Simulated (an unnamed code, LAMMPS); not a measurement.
# How settings change the result for Mg2+ TFSI- in diglyme and a fluorinated ether (TTE) at 300 K (126 atoms)

One fixed geometry of Mg2+ TFSI- in diglyme and a fluorinated ether (TTE) at 300 K (126 atoms) is solved on a ladder of settings. A setting counts as converged where the r.m.s. difference of forces stays under 1 % of the r.m.s. force.

Program: the unnamed code. Level of theory: Kohn-Sham DFT, PBE+D3(BJ), PAW (set soft_2), plane waves. Results are calculated unless marked as measured.

### Step 1. Starting point

The cell holds 126 atoms: 30 C, 15 O, 30 H, 44 F, 2 N, 4 S and 1 Mg. Its edges and angles: a = 12.222 Å, b = 12.222 Å, c = 12.222 Å, α = 90.0°, β = 90.0°, γ = 90.0°. 1 diglyme, 4 a fluorinated ether (TTE), 1 Mg2+, 2 TFSI- placed at random, at 1.5 g/cm³; overlaps pushed apart, then 10 ps at 550 K with divalent ions of Li, Roberts, Chakravorty and Merz (J. Chem. Theory Comput. 9, 2733 (2013)); MMFF94 bonds, angles, torsions, charges and radii (Halgren, J. Comput. Chem. 17, 490 (1996)) in harmonic and 12-6 forms; charges of ions scaled by 0.8. Snapshot after 30 ps at 300 K and fixed volume.

What the set-up can't give: The network of contacts between molecules at the start is that of the classical potential that made the cell, and needn't be the one that DFT or experiment would give. The density was typed from a rule of thumb and may lie off the real one at this temperature. Sampling is at Γ alone, for a cell whose shortest periodic width is 12 Å.

### Step 2. Making the structure

A classical potential makes the cell.

This step: classical MD, divalent ions of Li, Roberts, Chakravorty and Merz (J. Chem. Theory Comput. 9, 2733 (2013)); MMFF94 bonds, angles, torsions, charges and radii (Halgren, J. Comput. Chem. 17, 490 (1996)) in harmonic and 12-6 forms; charges of ions scaled by 0.8 (LAMMPS 22 Jul 2025 - Update 4).

in.lmp

```
# Mg2+ TFSI- in diglyme and a fluorinated ether (TTE)
units real
atom_style full
boundary p p p
bond_style harmonic
angle_style harmonic
dihedral_style opls
improper_style harmonic
special_bonds lj 0 0 0.5 coul 0 0 0.75
read_data data.lmp
neigh_modify delay 0 every 1 check yes one 4000
comm_modify cutoff 12.0
timestep 0.5
thermo_style custom step time temp pe press density
thermo_modify norm yes
# push overlapping molecules apart
pair_style soft 2.6
pair_coeff * * 0.0
variable a equal ramp(1,60)
fix ad all adapt 1 pair soft a * * v_a
velocity all create 550 488620 mom yes dist gaussian
fix lim all nve/limit 0.03
fix lan all langevin 550 550 50 488621 zero yes
thermo 1000
run 3000 post no
unfix ad
pair_style lj/cut/coul/long 9.0
pair_modify mix arithmetic tail yes
pair_coeff 1 1 0.0678 3.3680   # C
pair_coeff 2 2 0.0763 3.0430   # O
pair_coeff 3 3 0.0216 2.5400   # H
pair_coeff 4 4 0.0801 2.5590   # F
pair_coeff 5 5 0.0721 3.5530   # N
pair_coeff 6 6 0.2681 3.4180   # S
# [... 20 lines left out ...]
compute msd all msd com yes
thermo 7500
fix md all nvt temp 300 300 100
run 30000 post no
print "== T300: mean square displacement over the hold $(c_msd[4]:%.2f) A^2"
unfix md
uncompute msd
write_dump all custom T300.dump id type xs ys zs modify sort id
```

On the command line:

```console
> lmp -in in.lmp -log none -nocite
```

Numbers of over 12 decimals in the logs are rounded to 6 here.

The log of the run:

```text
LAMMPS (22 Jul 2025 - Update 4)
Reading data file ...
  orthogonal box = (0 0 0) to (12.22215 12.22215 12.22215)
  126 atoms
  orthogonal box = (0 0 0) to (12.22215 12.22215 12.22215)
  118 bonds
  213 angles
  216 dihedrals
   Step          Time           Temp          PotEng         Press         Density
         0   0              550            0.70544245    -7767.8412      1.4979983
      1000   500            473.68391      2.144636       7618.6344      1.4979983
      2000   1000           525.86294      1.822987       10625.198      1.4979983
      3000   1500           532.60859      1.9733819      6770.8115      1.4979983
PPPM initialization ...
  G vector (1/distance) = 0.30524374
  grid = 8 8 8
  estimated relative force accuracy = 2.7129579e-05
   Step          Time           Temp          PotEng         Press         Density
[... 25 lines left out ...]
WARNING: Bond/angle/dihedral extent > half of periodic box length
WARNING: Bond/angle/dihedral extent > half of periodic box length
   Step          Time           Temp          PotEng         Press         Density
[... 4 lines left out ...]
WARNING: Bond/angle/dihedral extent > half of periodic box length
WARNING: Bond/angle/dihedral extent > half of periodic box length
   Step          Time           Temp          PotEng         Press         Density
[... 2 lines left out ...]
     30000   29000          257.28174      3.2229593     -5148.8467      1.4979983
     37500   36500          311.26706      3.2009542      6430.0038      1.4979983
     45000   44000          287.95015      3.3265859      1724.1993      1.4979983
     47000   46000          264.86082      3.2433731     -6642.199       1.4979983
== T300: mean square displacement over the hold 11.50 A^2
```

The input also reads data.lmp (atoms, bonds and types; not printed here).

### Step 3. Plane-wave single point

The first run fixes the reference, at a cutoff of 420 eV.

input.yaml

```yaml
crystal:
  lattice:
    - [12.22215, 0.0, 0.0]
    - [0.0, 12.22215, 0.0]
    - [0.0, 0.0, 12.22215]
  atoms:
    - { symbol: C, position: [0.12293, 0.82809, 0.98272] }
    - { symbol: O, position: [0.21296, 0.76423, 0.94559] }
    - { symbol: C, position: [0.3017, 0.76645, 0.02183] }
    - { symbol: C, position: [0.349, 0.882, 0.03762] }
    - { symbol: O, position: [0.28778, 0.93228, 0.12912] }
    - { symbol: C, position: [0.33591, 0.03511, 0.14992] }
    - { symbol: C, position: [0.2631, 0.08988, 0.23263] }
    - { symbol: O, position: [0.30635, 0.19192, 0.26802] }
    - { symbol: C, position: [0.23145, 0.25726, 0.32683] }
    - { symbol: H, position: [0.08351, 0.7894, 0.05135] }
    - { symbol: H, position: [0.06065, 0.82386, 0.90903] }
    - { symbol: H, position: [0.14217, 0.91137, 0.98933] }
    - { symbol: H, position: [0.27132, 0.74033, 0.10103] }
    - { symbol: H, position: [0.36799, 0.71252, 0.99058] }
    - { symbol: H, position: [0.33621, 0.92627, 0.95689] }
    - { symbol: H, position: [0.43724, 0.87695, 0.05272] }
    - { symbol: H, position: [0.3313, 0.07516, 0.07067] }
    - { symbol: H, position: [0.41729, 0.02684, 0.18657] }
    - { symbol: H, position: [0.25971, 0.03975, 0.30898] }
    - { symbol: H, position: [0.18026, 0.09454, 0.20223] }
    - { symbol: H, position: [0.27991, 0.32483, 0.35618] }
    - { symbol: H, position: [0.1926, 0.21625, 0.39878] }
    - { symbol: H, position: [0.17211, 0.29219, 0.27115] }
    - { symbol: F, position: [0.2395, 0.54456, 0.5784] }
    - { symbol: C, position: [0.29806, 0.56833, 0.67142] }
    - { symbol: F, position: [0.28253, 0.48721, 0.74354] }
    - { symbol: C, position: [0.42717, 0.59482, 0.64719] }
    - { symbol: F, position: [0.48249, 0.50561, 0.59825] }
    - { symbol: F, position: [0.48881, 0.61964, 0.73593] }
    - { symbol: O, position: [0.43985, 0.68454, 0.5727] }
    - { symbol: C, position: [0.55295, 0.71636, 0.55723] }
    - { symbol: C, position: [0.56674, 0.79351, 0.45926] }
    [... 88 atom lines left out ...]
    - { symbol: O, position: [0.63782, 0.08506, 0.07414] }
    - { symbol: C, position: [0.69178, 0.05285, 0.86756] }
    - { symbol: F, position: [0.76863, 0.07014, 0.78561] }
    - { symbol: F, position: [0.59645, 0.10095, 0.8286] }
    - { symbol: F, position: [0.67253, 0.94401, 0.86791] }
    - { symbol: Mg, position: [0.83545, 0.31091, 0.10052] }
kpoints:
  mp_grid: { grid: [1, 1, 1] }
hamiltonian:
  xc: pbe
  dispersion: d3bj
scf:
  occupations: { method: fixed }
output:
  forces: true
  stress: true
  populations: true
  dos:
    method: { smearing: { sigma: 0.15 } }
    de: 0.1
    projected: { site_lists: { C: [C], F: [F], H: [H], Mg: [Mg], "N": ["N"] } }
  eigenvalues: true
  write_density: true
  write_potential: true
  volumetric_format: npy
  elf: true
```

On the command line:

```console
> dft run input.yaml --threads 8 --pin off --max-ram 15872MiB --backend cpu --events-out ev --progress --plain --runs-dir out
```

The log of the run:

```text
Engine: dft, aarch64-unknown-linux-gnu
Pseudopotentials: kind: paw
Pseudopotential: C, paw, valence charge 4, recommended cutoff 420 eV (normal), C.paw
Pseudopotential: O, paw, valence charge 6, recommended cutoff 420 eV (normal), O.paw
Pseudopotential: H, paw, valence charge 1, recommended cutoff 420 eV (normal), H.paw
Pseudopotential: F, paw, valence charge 7, recommended cutoff 420 eV (normal), F.paw
Pseudopotential: N, paw, valence charge 5, recommended cutoff 420 eV (normal), N.paw
Pseudopotential: S, paw, valence charge 6, recommended cutoff 420 eV (normal), S.paw
Pseudopotential: Mg, paw, valence charge 10, recommended cutoff 420 eV (normal), Mg.paw
Functional definition: PBE
  parameter kappa = 0.804
  parameter beta = 0.066725
  exchange = pbe_x(kappa = kappa, mu = beta*pi^2/3)
  correlation = pbe_c(beta = beta)
Crystal: 126 atoms, lattice volume = 1825.756 Å³
Basis set: ecut = 420 eV, 35729 PW (Γ), exchange–correlation on 180×180×180 points (8 copies of the dense FFT grid, shifted against one another)
Bands: 422, of which v1, the nominal top of the filled ones, is band 296 counted from 1 (295 counted from 0)
Symmetry: 1 space group operations
Space group: P1 (ITA 1), of the structure as read, at distance tolerance 1.2e-4 Å
k-points: 1
Non-local potential: C, projectors of the file, l = 0: 2, l = 1: 2, l = 2: 1
Non-local potential: O, projectors of the file, l = 0: 2, l = 1: 2, l = 2: 1
Non-local potential: H, projectors of the file, l = 0: 2, l = 1: 1
Non-local potential: F, projectors of the file, l = 0: 2, l = 1: 2, l = 2: 1
Non-local potential: N, projectors of the file, l = 0: 2, l = 1: 2, l = 2: 1
Non-local potential: S, projectors of the file, l = 0: 2, l = 1: 2, l = 2: 2
Non-local potential: Mg, projectors of the file, l = 0: 3, l = 1: 2, l = 2: 1
PAW form: soft (Blöchl's): semilocal exchange-correlation on the pseudo side does not see the compensation charge
PAW one-centre angular grid: C, 110 points (default); XC on 64 Gauss nodes
PAW one-centre angular grid: O, 110 points (default); XC on 64 Gauss nodes
PAW one-centre angular grid: H, 110 points (default); XC on 64 Gauss nodes
PAW one-centre angular grid: F, 110 points (default); XC on 64 Gauss nodes
PAW one-centre angular grid: N, 110 points (default); XC on 64 Gauss nodes
PAW one-centre angular grid: S, 110 points (default); XC on 64 Gauss nodes
PAW one-centre angular grid: Mg, 110 points (default); XC on 64 Gauss nodes
Initial density: superposition of atomic densities (neutral atoms: chi_scale 0, normalization atom), corrected by the library's trained network
Initial wavefunctions: pseudopotential atomic-orbital guess
Functional: x = pbe(κ = 0.804, μ = 0.219515), c = pbe(β = 0.066725)
SCF iter   1: F=—  HF=-58350.185521 eV  |F-HF|=—  |Δ(HF+E_count)|=         —  Δρ=5.86e-3  dr2=9.70e-1  ethr=1.77e-3  ⟨swp⟩=5.0  Hψ=1588  notcnv=0  defer=123
preconditioner: auto → Resta (q_TF=auto, 2.261 Å⁻¹)  ε∞=2.4  [insulator: Δε(μ)=4.966 eV  Ē_g=17.785 eV  n_scr=364 (ndim 8)  ℏωp=20.9 eV  f_vac=0.393  ε∞_Penn≈2.4]
SCF iter   2: F=—  HF=-58349.886216 eV  |F-HF|=—  |Δ(HF+E_count)|=   2.99e-1  Δρ=3.01e-3  dr2=2.58e-1  ethr=1.64e-4  ⟨swp⟩=2.0  Hψ=629  notcnv=0  defer=124
SCF iter   3: F=—  HF=-58349.812156 eV  |F-HF|=—  |Δ(HF+E_count)|=   7.41e-2  Δρ=1.70e-3  dr2=8.56e-2  ethr=4.36e-5  ⟨swp⟩=3.0  Hψ=597  notcnv=0  defer=124
SCF iter   4: F=—  HF=-58349.781025 eV  |F-HF|=—  |Δ(HF+E_count)|=   3.11e-2  Δρ=6.15e-4  dr2=1.05e-2  ethr=1.45e-5  ⟨swp⟩=2.0  Hψ=728  notcnv=0  defer=124
SCF iter   5: F=—  HF=-58349.778100 eV  |F-HF|=—  |Δ(HF+E_count)|=   2.92e-3  Δρ=4.04e-4  dr2=2.78e-3  ethr=1.77e-6  ⟨swp⟩=2.0  Hψ=551  notcnv=0  defer=124
SCF iter   6: F=—  HF=-58349.777622 eV  |F-HF|=—  |Δ(HF+E_count)|=   4.79e-4  Δρ=1.57e-4  dr2=4.34e-4  ethr=4.69e-7  ⟨swp⟩=2.0  Hψ=549  notcnv=0  defer=124
SCF iter   7: F=—  HF=-58349.777572 eV  |F-HF|=—  |Δ(HF+E_count)|=   4.94e-5  Δρ=3.98e-5  dr2=3.31e-5  ethr=7.33e-8  ⟨swp⟩=2.0  Hψ=549  notcnv=0  defer=124
SCF iter   8: F=—  HF=-58349.781978 eV  |F-HF|=—  |Δ(HF+E_count)|=   4.41e-3  Δρ=2.52e-5  dr2=1.05e-5  ethr=5.60e-9  ⟨swp⟩=2.0  Hψ=590  notcnv=0  defer=122
SCF iter   9: F=—  HF=-58349.781977 eV  |F-HF|=—  |Δ(HF+E_count)|=   5.05e-7  Δρ=6.67e-6  dr2=9.00e-7  ethr=1.78e-9  ⟨swp⟩=2.0  Hψ=569  notcnv=0  defer=123
SCF iter  10: F=—  HF=-58349.781978 eV  |F-HF|=—  |Δ(HF+E_count)|=   2.02e-7  Δρ=2.82e-6  dr2=1.60e-7  ethr=1.52e-10  ⟨swp⟩=2.0  Hψ=549  notcnv=0  defer=123
SCF iter  11: F=-58349.781978 eV  HF=-58349.781978 eV  |F-HF|=9.15e-9  |Δ(HF+E_count)|=   1.73e-8  Δρ=1.27e-6  dr2=3.09e-8  ethr=1.69e-11  ⟨swp⟩=23.0  Hψ=3955  notcnv=0
SCF 1 converged in 11 iterations: F = -58349.781978 eV  dr2 = 3.09e-8
  greatest PAW one-centre occupation: 1.000 electrons in one spin orbital (limit 2), on the Mg atom at site 125 (counted from 0), in its partial waves of l = 0
WARN: The output density's exchange-correlation potential varies sharply where the density is thin. Do not read a vacuum level from v_tot or v_xc, or from such a field of the output density. On a cell that repeats whose density bears no net charge and no dipole along the vacuum's axis use v_es (v_loc + v_h of the components); [...]
SCF converged after 11 iterations
Free energy (F): -58349.781978 eV
Harris-Foulkes:  -58349.781978 eV  (|F-HF|=9.15e-9)
Internal energy: -58349.781978 eV  (E = F + TS)
E sigma→0 (E₀):  -58349.781978 eV
Fermi energy:    0.095509 eV
--- Per-component energies (eV) ---
  E_band       = -6523.695073
  E_kinetic    = 15605.056141
  E_local      = -75703.363074  (includes V_loc(G=0)·N_el)
  E_nonlocal   = 5085.612205
  E_hartree    = 30382.113153
  E_xc         = -6824.552851
  E_vxc        = -8532.302589  (∫ρ·V_xc dr)
  E_paw        = -17130.276458  (= ΣΔE_a)
  E_vpaw       = -3743.003306  (= ΣTr[D̂ρ^β])
  E_aug_tail   = 0.086101  (compensation charges beyond the density's cutoff)
  E_ewald      = -9758.530662
  E_disp       = -5.926532  (pairwise vdW)
  E_smearing   = -0.000000  (= −TS)
  E_closure    = 0.000000  (closes the sum)
  Σ components = -58349.781978   (vs F -58349.781978, Δ=0.00e0)
--- Forces (eV/Å), atoms counted from 1 ---
  atom   1  C     -1.69736529    -1.77620424    -3.30965238
  atom   2  O      0.47153622    -0.25051304    -0.10709762
  atom   3  C      0.44490435     0.70331027    -0.48532948
  atom   4  C     -1.38291192    -0.36800809    -0.06929901
  atom   5  O      1.29227032    -1.24238089    -1.13747541
  atom   6  C     -0.74760118     0.15595301     0.33652860
  atom   7  C      0.10477056    -0.18075124     1.64113369
  atom   8  O      0.37566526    -0.06248200    -0.39271704
  atom   9  C      0.15301486    -0.29059280     0.08241007
  atom  10  H     -0.23690995     0.08367224     0.81254545
  atom  11  H      1.02181444    -0.07166573     1.54433614
  atom  12  H      0.44086202     1.63224967     0.77123866
  atom  13  H      0.06341750    -0.47766847     0.57242048
  atom  14  H     -0.54639608     0.06862520     0.11161213
[...]
atom 125  F      0.03001082     0.37111897     0.50361276
  atom 126  Mg    -0.55049427    -0.54250300     0.22261100
  max |Σ_I F_I| component: 1.04e-4 eV/Å
--- Stress (GPa, compression-positive) ---
        1.274297      -0.730559       0.014934
       -0.730559       0.155014      -0.265533
        0.014934      -0.265533       0.983375
  P = ⅓ Tr σ = 0.8042 GPa (8.042 kbar)
--- Band table (eV) ---
  k-point 0: bands = ["-75.2608", "-42.0947", "-42.0075", "-41.9794", [... 406 levels ...], "9.7452", "9.7503", "9.8126", "9.8258", "9.8675", "9.8871", "9.9442", "9.9581", "9.9860", "10.0494", "10.0953", "10.1012"]
--- Löwdin populations: 126 sites ---
  site symbol       q [e]
     0      C      4.2194
     1      O      6.3625
     2      C      4.0604
[...]
125     Mg      8.3703
  spilling = 0.012008 (of n_electrons = 592.000000)
```

Run time: 21 s. Hardware: 8 threads of Arm Neoverse V1, shared host; peak memory 2.6 GiB.

In the SCF lines HF is the Harris–Foulkes energy and dr2 the Hartree energy of the density residual, in eV; the loop may stop once dr2 is under the threshold and the program's other checks hold. Hψ counts applications of the Hamiltonian.

The program notes that the exchange-correlation potential is rough where the density is thin.

Numbers from this run:

| Property | Result |
| --- | --- |
| free energy | -58349.7820 eV |
| free energy per atom | -463.0935 eV/atom |
| SCF cycles | 11 |
| pressure | 0.8042 GPa |
| r.m.s. force component | 0.9322 eV/Å |
| longest force | 5.511 eV/Å |
| Fermi energy | 0.09551 eV |
| gap (highest filled to lowest empty level) | 3.681 eV |
| spilling of the projection | 0.01201 |

The r.m.s. force component of 0.93 eV/Å and the pressure of 0.80 GPa set the scale for the differences below.

### Step 4. Dispersion D3(BJ)+ATM

The three-body term is added to the pairwise D3(BJ) of the reference. Such a term doesn't depend on the density, so the levels stay.

This step: Kohn-Sham DFT, PBE+D3(BJ) with three-body term, PAW (set soft_2), plane waves (unnamed code).

input.yaml, the sections that differ from step 3:

```yaml
hamiltonian:
  xc: pbe
  dispersion: d3bjatm
output:
  forces: true
  stress: true
  populations: true
  dos:
    method: { smearing: { sigma: 0.1 } }
    de: 0.1
    projected: { site_lists: { C: [C], F: [F], H: [H], Mg: [Mg], "N": ["N"] } }
  eigenvalues: true
# crystal, kpoints, scf: as in step 3
```

The log of the run:

```text
[...]
Crystal: 126 atoms, lattice volume = 1825.756 Å³
Basis set: ecut = 420 eV, 35729 PW (Γ), exchange–correlation on 180×180×180 points (8 copies of the dense FFT grid, shifted against one another)
Bands: 422, of which v1, the nominal top of the filled ones, is band 296 counted from 1 (295 counted from 0)
Symmetry: 1 space group operations
[...]
k-points: 1
[...]
SCF iter   1: F=—  HF=-58350.002833 eV  |F-HF|=—  |Δ(HF+E_count)|=         —  Δρ=5.86e-3  dr2=9.70e-1  ethr=1.77e-3  ⟨swp⟩=5.0  Hψ=1588  notcnv=0  defer=123
[...]
SCF iter  10: F=—  HF=-58349.599290 eV  |F-HF|=—  |Δ(HF+E_count)|=   2.02e-7  Δρ=2.82e-6  dr2=1.60e-7  ethr=1.52e-10  ⟨swp⟩=2.0  Hψ=549  notcnv=0  defer=123
SCF iter  11: F=-58349.599290 eV  HF=-58349.599290 eV  |F-HF|=9.12e-9  |Δ(HF+E_count)|=   1.76e-8  Δρ=1.27e-6  dr2=3.09e-8  ethr=1.69e-11  ⟨swp⟩=18.0  Hψ=2663  notcnv=0
SCF 1 converged in 11 iterations: F = -58349.599290 eV  dr2 = 3.09e-8
[...]
SCF converged after 11 iterations
Free energy (F): -58349.599290 eV
[...]
Internal energy: -58349.599290 eV  (E = F + TS)
E sigma→0 (E₀):  -58349.599290 eV
Fermi energy:    0.095509 eV
[...]
Σ components = -58349.599290   (vs F -58349.599290, Δ=0.00e0)
--- Forces (eV/Å), atoms counted from 1 ---
  atom   1  C     -1.69618611    -1.77617097    -3.30957917
  atom   2  O      0.47228227    -0.25047020    -0.10642126
  atom   3  C      0.44505761     0.70359294    -0.48565601
  atom   4  C     -1.38270549    -0.36854635    -0.06917435
[...]
atom 126  Mg    -0.55164159    -0.54213270     0.22319375
  max |Σ_I F_I| component: 1.02e-4 eV/Å
--- Stress (GPa, compression-positive) ---
        1.308283      -0.731009       0.013729
       -0.731009       0.189696      -0.264695
        0.013729      -0.264696       1.014786
  P = ⅓ Tr σ = 0.8376 GPa (8.376 kbar)
--- Band table (eV) ---
[...]
--- Löwdin populations: 126 sites ---
  site symbol       q [e]
     0      C      4.2194
     1      O      6.3625
     2      C      4.0604
[...]
125     Mg      8.3703
  spilling = 0.012008 (of n_electrons = 592.000000)
```

Run time: 20 s. Hardware: 8 threads; peak memory 2.6 GiB.

Forces differ from the reference by 0.37 meV/Å r.m.s., 0.039 % of their size; the pressure by +0.033 GPa.

(Continued in part 2 of 3.)

[Logs are printed without paths, hosts, clocks, repeated set-up lines and the standing remarks that a program may print on its own settings, such as how far it seeks lower states.]

[Hosts, paths, dates, database ids (printed as entryN), source tags and the programs' standing remarks are cut or masked in the printed files.]

[The MMFF94 radii named for the starting cell were scaled by 0.96; in molecules described by MMFF94, hydrogen bound to N, O or S took a small fixed 12-6 site in their place.]
